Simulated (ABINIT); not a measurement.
Planning a run of ABINIT 10.8.3 on In2S3 (R-3c). The input:

```
acell 3*1.0 Angstrom
rprim 
  3.280500000020 1.893997558088 5.856666666700
  -3.280500000020 1.893997558088 5.856666666700
  0.000000000000 -3.787995116177 5.856666666700
ntypat 2
znucl 49 16
natom 10
typat 1 1 1 1 2 2 2 2 2 2
xred 
  0.355000000000 0.355000000000 0.355000000000
  0.145000000000 0.145000000000 0.145000000000
  0.645000000000 0.645000000000 0.645000000000
  0.855000000000 0.855000000000 0.855000000000
  0.560000000000 0.940000000000 0.250000000000
  0.250000000000 0.560000000000 0.940000000000
  0.940000000000 0.250000000000 0.560000000000
  0.440000000000 0.060000000000 0.750000000000
  0.750000000000 0.440000000000 0.060000000000
  0.060000000000 0.750000000000 0.440000000000
pp_dirpath "pseudos"
pseudos "In.upf, S.upf"
ecut 33
ngkpt 2 2 2
nshiftk 1
shiftk 0 0 0
kptopt 1
chksymbreak 0
istwfk *1
occopt 1
irdwfk 1
optdriver 4
nband 507
gwcalctyp 0
ecutsigx 33
symsigma 1
nkptgw 4
kptgw 
  0.5000000000 0.0000000000 0.0000000000
  0.0000000000 0.0000000000 0.0000000000
  0.5000000000 0.5000000000 0.0000000000
  0.5000000000 0.5000000000 0.5000000000
bdgw 
  59 62
  59 62
  59 62
  57 62
ecuteps 5.5
irdscr 1
ppmodel 1
indata_prefix "in"
outdata_prefix "out"
tmpdata_prefix "tmp"
```

```sh
OMP_NUM_THREADS=1 mpirun -n 4 abinit run.abi > log
```

Estimate wall time and host memory on 4 MPI ranks of Arm Neoverse V2, shared host.

It took 6.1 min; on shared hardware allow 3.1 min to 12 min. Peak host memory was 5.3 GiB.

[Paths, hosts, dates, memory and timing lines, banners, echoed tables and standing remarks are left out of the program output.]

[Logs are printed without paths, hosts, clocks, repeated set-up lines and the standing remarks that a program may print on its own settings, such as how far it seeks lower states.]

[Runs of the session that timed out or met a known fault of the program may be left out.]

[Hosts, paths, dates, database ids (printed as entryN), source tags and the programs' standing remarks are cut or masked in the printed files.]

[G0W0 gaps are taken among the corrected bands and points alone; a level outside them can change the order at an edge.]

[Where the unnamed code stands beside ABINIT at settings called matched, ABINIT's density can come from a denser mesh and the files from another edition; pairs whose starting gaps differed by over 0.03 eV were left out, so agreement reads better than it is.]
